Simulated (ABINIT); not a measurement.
# BeSe (F-43m): G0W0 in ABINIT against the bands in the screening, part 2 of 2

Wanted: the cheapest bands in the screening that holds the gap of BeSe (F-43m).

ABINIT 10.8.3; PBE and many-body steps on it, plane waves. Known limits of the many-body steps: not at the basis limit; exchange with frozen shells missing; no spin-orbit coupling; coarse k mesh.

So far. Step 2 (Screening, 4×4×4 mesh, 18 bands, screening to 106.1 eV): Local fields lower ε∞ by 13 %. On a Γ-centred mesh this coarse the value itself is usually too large, while a short band sum pulls it down. Step 3 (18 bands): The gap on the mesh goes from 2.54 eV to 4.37 eV, a correction of +1.84 eV.

The database entry behind the starting cell differs from later determinations by our own check (about 1.3 % short), so it need not match the best structure at ambient conditions.

### 5. 28 bands

This step: G0W0 on PBE, plane waves, norm-conserving pseudopotentials.

run.abi reads:

```
acell 3*1.0 Angstrom
rprim 
  -0.000000000000 2.535000000000 2.535000000000
  2.535000000000 0.000000000000 2.535000000000
  2.535000000000 2.535000000000 -0.000000000000
ntypat 2
znucl 4 34
natom 2
typat 1 2
xred 
  0.000000000000 0.000000000000 0.000000000000
  0.250000000000 0.250000000000 0.250000000000
pp_dirpath "pseudos"
pseudos "Be.upf, Se.upf"
ecut 39
ngkpt 4 4 4
nshiftk 1
shiftk 0 0 0
kptopt 1
chksymbreak 0
istwfk *1
occopt 1
irdwfk 1
optdriver 4
nband 28
gwcalctyp 0
ecutsigx 39
symsigma 1
nkptgw 2
kptgw 
  0.0000000000 0.0000000000 0.0000000000
  0.5000000000 0.5000000000 0.0000000000
bdgw 
  8 14
  9 12
ecuteps 3.9
irdscr 1
ppmodel 1
indata_prefix "in"
outdata_prefix "out"
tmpdata_prefix "tmp"
```

On the command line:

```sh
> OMP_NUM_THREADS=1 mpirun -n 4 abinit run.abi > log
```

Log:

```text
.Version 10.8.3 of ABINIT. v10.8.2 released Aug 2026.

 Symmetries : space group F-4 3 m (#216); Bravais cF (face-center cubic)
[... echo of the input left out ...]
== DATASET  1 ==================================================================
-   mpi_nproc: 4, omp_nthreads: 1 (-1 if OMP is not activated)

--- !DatasetInfo
iteration_state: {dtset: 1, }
dimensions: {natom: 2, nkpt: 8, mband: 28, nsppol: 1, nspinor: 1, nspden: 1, mpw: 2637, }
cutoff_energies: {ecut:  39.0, pawecutdg:  -1.0, }
electrons: {nelect:   2.00000000E+01, charge:   0.00000000E+00, occopt:   1.00000000E+00, tsmear:   1.00000000E-02, }

 SIGMA: Calculation of the GW corrections

 Based on a program developped by R.W. Godby, V. Olevano, G. Onida, and L. Reining.
 Incorporated in ABINIT by V. Olevano, G.-M. Rignanese, and M. Torrent.
.Using double precision arithmetic ; gwpc =  8

[... cell and pseudopotentials left out ...]
--------------------------------------------------------------------------------

 ==== K-mesh for the wavefunctions ====
 Number of points in the irreducible wedge :     8
[... list of points left out ...]
 Together with 24 symmetry operations and time-reversal symmetry
 yields    64 points in the full Brillouin Zone.

 ==== Q-mesh for screening function ====
 Number of points in the irreducible wedge :     8
[... list of points left out ...]
 Together with 24 symmetry operations and time-reversal symmetry
 yields    64 points in the full Brillouin Zone.

 vcoul_init : cutoff-mode = AUXILIARY_FUNCTION
 q-points for optical limit:   1
     1)      0.000010    0.000020    0.000030
 setmesh: FFT mesh size selected  =    40x   40x   40
          total number of points  =        64000

 Number of electrons calculated from density =   20.0000; Expected =   20.0000
[...]
number of omega for Sigma on real axis              0
 max omega for Sigma on real axis  [eV]           0.00
 zcut for avoiding poles [eV]                     0.10

 EPSILON^-1 parameters (SCR file):
 dimension of the eps^-1 matrix on file             65
 dimension of the eps^-1 matrix used                65
 number of plane-waves for wavefunctions          2637
 number of bands                                    28
 number of q-points in IBZ                           8
 number of frequencies                               2
 number of real frequencies                          1
 number of imag frequencies                          1

 matrix elements of self-energy operator (all in [eV])

 Perturbative Calculation

--- !SelfEnergy_ee
iteration_state: {dtset: 1, }
kpoint     : [   0.000,    0.000,    0.000, ]
spin       : 1
KS_gap     :    4.698
QP_gap     :    6.429
Delta_QP_KS:    1.731
data: !SigmaeeData |
     Band     E0 <VxcDFT>   SigX SigC(E0)      Z dSigC/dE  Sig(E)    E-E0       E
        8   4.095 -14.348 -18.023   2.443   0.815  -0.227 -15.352  -1.005   3.090
        9   4.095 -14.348 -18.023   2.443   0.815  -0.227 -15.352  -1.005   3.090
       10   4.095 -14.348 -18.023   2.443   0.815  -0.227 -15.352  -1.005   3.090
[...]
--- !SelfEnergy_ee
iteration_state: {dtset: 1, }
kpoint     : [   0.500,    0.500,    0.000, ]
spin       : 1
KS_gap     :    5.347
QP_gap     :    7.085
Delta_QP_KS:    1.739
data: !SigmaeeData |
     Band     E0 <VxcDFT>   SigX SigC(E0)      Z dSigC/dE  Sig(E)    E-E0       E
[...]
11   6.631  -9.438  -5.262  -3.366   0.831  -0.203  -8.765   0.673   7.305
       12   8.295 -10.266  -5.601  -3.467   0.826  -0.210  -9.276   0.990   9.285

== END DATASET(S) ==============================================================
================================================================================

 -outvars: echo values of variables after computation  --------
           etotal      0.0000000000E+00
            nband          28
             nkpt           8
          spgroup         216
 [... the other variables as echoed above ...]

 Calculation completed.
```

It took 3.9 s on 4 MPI ranks of Arm Neoverse N1, shared host; peak memory 0.51 GiB.

This step gave:

```
G0W0 gap on the points computed              : 4.215 eV
starting gap on the mesh                     : 2.536 eV
k of the valence top                         : 0, 0, 0
k of the conduction bottom                   : 0.5, 0.5, 0
Z at the valence top                         : 0.815
Z at the conduction bottom                   : 0.831
least direct G0W0 gap on the computed points : 6.429 eV
```

Against the run before, the gap moves by −0.158 eV.

### 6. Screening, 4×4×4 mesh, 53 bands, screening to 106.1 eV

This step: RPA screening on PBE, plane waves, norm-conserving pseudopotentials.

Changes to run.abi since step 5:

```diff
@@ -23,17 +23,8 @@
 irdwfk 1
-optdriver 4
-nband 28
-gwcalctyp 0
-ecutsigx 39
-symsigma 1
-nkptgw 2
-kptgw 
-  0.0000000000 0.0000000000 0.0000000000
-  0.5000000000 0.5000000000 0.0000000000
-bdgw 
-  8 14
-  9 12
+optdriver 3
+nband 53
 ecuteps 3.9
-irdscr 1
-ppmodel 1
+inclvkb 2
+awtr 1
+symchi 1
 indata_prefix "in"
```

Log:

```text
.Version 10.8.3 of ABINIT. v10.8.2 released Aug 2026.

 Symmetries : space group F-4 3 m (#216); Bravais cF (face-center cubic)
[... echo of the input left out ...]
== DATASET  1 ==================================================================
-   mpi_nproc: 4, omp_nthreads: 1 (-1 if OMP is not activated)

--- !DatasetInfo
iteration_state: {dtset: 1, }
dimensions: {natom: 2, nkpt: 8, mband: 53, nsppol: 1, nspinor: 1, nspden: 1, mpw: 2637, }
cutoff_energies: {ecut:  39.0, pawecutdg:  -1.0, }
[...]
--------------------------------------------------------------------------------
[... chi0 elements left out ...]
 For q-point:  0.000010 0.000020 0.000030
  dielectric constant =   6.9361
  dielectric constant without local fields =   7.9099

  Average fulfillment of the sum rule on Im[epsilon] for q-point    1 :     49.43  [%]
[... wings left out ...]
  q-point number  2        q = ( 0.250000, 0.000000, 0.000000) [r.l.u.]
--------------------------------------------------------------------------------
[... chi0 elements left out ...]
  Average fulfillment of the sum rule on Im[epsilon] for q-point    2 :     60.09  [%]

 [... 6 further q-points ...]
```

The job ended after 12 s (4 MPI ranks; peak memory 0.47 GiB).

Numbers from this step:

```
ε∞ with local fields, on this mesh, along the program's q direction : 6.936
the same without local fields                                       : 7.910
plasma frequency                                                    : 29.09 eV
plane waves in the screening matrix                                 : 65
```

### 7. 53 bands

This step: G0W0 on PBE, plane waves, norm-conserving pseudopotentials.

Changes to run.abi since step 6:

```diff
@@ -23,8 +23,17 @@
 irdwfk 1
-optdriver 3
-nband 53
+optdriver 4
+nband 28
+gwcalctyp 0
+ecutsigx 39
+symsigma 1
+nkptgw 2
+kptgw 
+  0.0000000000 0.0000000000 0.0000000000
+  0.5000000000 0.5000000000 0.0000000000
+bdgw 
+  8 14
+  9 12
 ecuteps 3.9
-inclvkb 2
-awtr 1
-symchi 1
+irdscr 1
+ppmodel 1
 indata_prefix "in"
```

Log:

```text
.Version 10.8.3 of ABINIT. v10.8.2 released Aug 2026.

 Symmetries : space group F-4 3 m (#216); Bravais cF (face-center cubic)
[... echo of the input left out ...]
== DATASET  1 ==================================================================
-   mpi_nproc: 4, omp_nthreads: 1 (-1 if OMP is not activated)

--- !DatasetInfo
iteration_state: {dtset: 1, }
dimensions: {natom: 2, nkpt: 8, mband: 28, nsppol: 1, nspinor: 1, nspden: 1, mpw: 2637, }
cutoff_energies: {ecut:  39.0, pawecutdg:  -1.0, }
[...]
Band     E0 <VxcDFT>   SigX SigC(E0)      Z dSigC/dE  Sig(E)    E-E0       E
[...]
11   6.631  -9.438  -5.262  -3.449   0.832  -0.203  -8.833   0.605   7.237
       12   8.295 -10.266  -5.601  -3.559   0.827  -0.209  -9.351   0.915   9.210

== END DATASET(S) ==============================================================
================================================================================

 -outvars: echo values of variables after computation  --------
           etotal      0.0000000000E+00
            nband          28
             nkpt           8
          spgroup         216
 [... the other variables as echoed above ...]

 Calculation completed.
```

Elapsed: 3.9 s, on 4 MPI ranks; peak memory 0.51 GiB; 15 s of CPU time.

Numbers from this step:

- G0W0 gap on the points computed: 4.151 eV
- starting gap on the mesh: 2.536 eV
- k of the valence top: 0, 0, 0
- k of the conduction bottom: 0.5, 0.5, 0
- least direct G0W0 gap on the computed points: 6.388 eV

Against the run before, the gap moves by −0.064 eV.

### 8. Side by side

Times are wall times on 4 MPI ranks of Arm Neoverse N1, shared host, good to a factor of about two. A run's time includes the screening step that it read.

```tsv
run	mesh	bands	screening cutoff (eV)	DFT gap (eV)	gap on the mesh (eV)	direct (eV)	ε∞ used	time
18 bands	4×4×4	28	106.1	2.536	4.373	6.583	6.87	8.3 s
28 bands	4×4×4	28	106.1	2.536	4.215	6.429	6.91	11 s
53 bands	4×4×4	28	106.1	2.536	4.151	6.388	6.94	15 s
```

### 9. Outcome

```yaml
18_bands: 4.373 eV
28_bands: 4.215 eV
53_bands: 4.151 eV
known_limits: not at the basis limit; exchange with frozen shells missing; no spin-orbit coupling; coarse k mesh
```

What this shows: The setting moved: bands in the screening. From 18 bands to 53 bands the gap moves by −0.22 eV. The last step still moves it by −0.064 eV. Bands and screening cutoff are coupled, so a series along one setting does not show full convergence. Bands and cutoff are finite, so the gap is not at the basis limit. The miss can reach some tenths of an eV and take either sign; the mesh is an error of its own. In the G0W0 runs levels were corrected at 2 k points alone, so a gap called «on the mesh» is the least over those, and an edge elsewhere would be missed. The 4×4×4 mesh is coarse for this cell, which bears on the long-range parts of exchange and screening. The norm-conserving file of at least one element keeps a d shell over frozen s and p shells of the same row. Exchange with those shells is missing from the self-energy, an error of 0.3 to 0.9 eV in cases checked, whose sign depends on which edge lies on those atoms. The many-body steps are scalar-relativistic: spin-orbit coupling is not in them.

[Paths, hosts, dates, memory and timing lines, banners, echoed tables and standing remarks are left out of the program output.]

[Logs are printed without paths, hosts, clocks, repeated set-up lines and the standing remarks that a program may print on its own settings, such as how far it seeks lower states.]

[Runs of the session that timed out or met a known fault of the program may be left out.]

[Hosts, paths, dates, database ids (printed as entryN), source tags and the programs' standing remarks are cut or masked in the printed files.]

[G0W0 gaps are taken among the corrected bands and points alone; a level outside them can change the order at an edge.]

[Where the unnamed code stands beside ABINIT at settings called matched, ABINIT's density can come from a denser mesh and the files from another edition; pairs whose starting gaps differed by over 0.03 eV were left out, so agreement reads better than it is.]
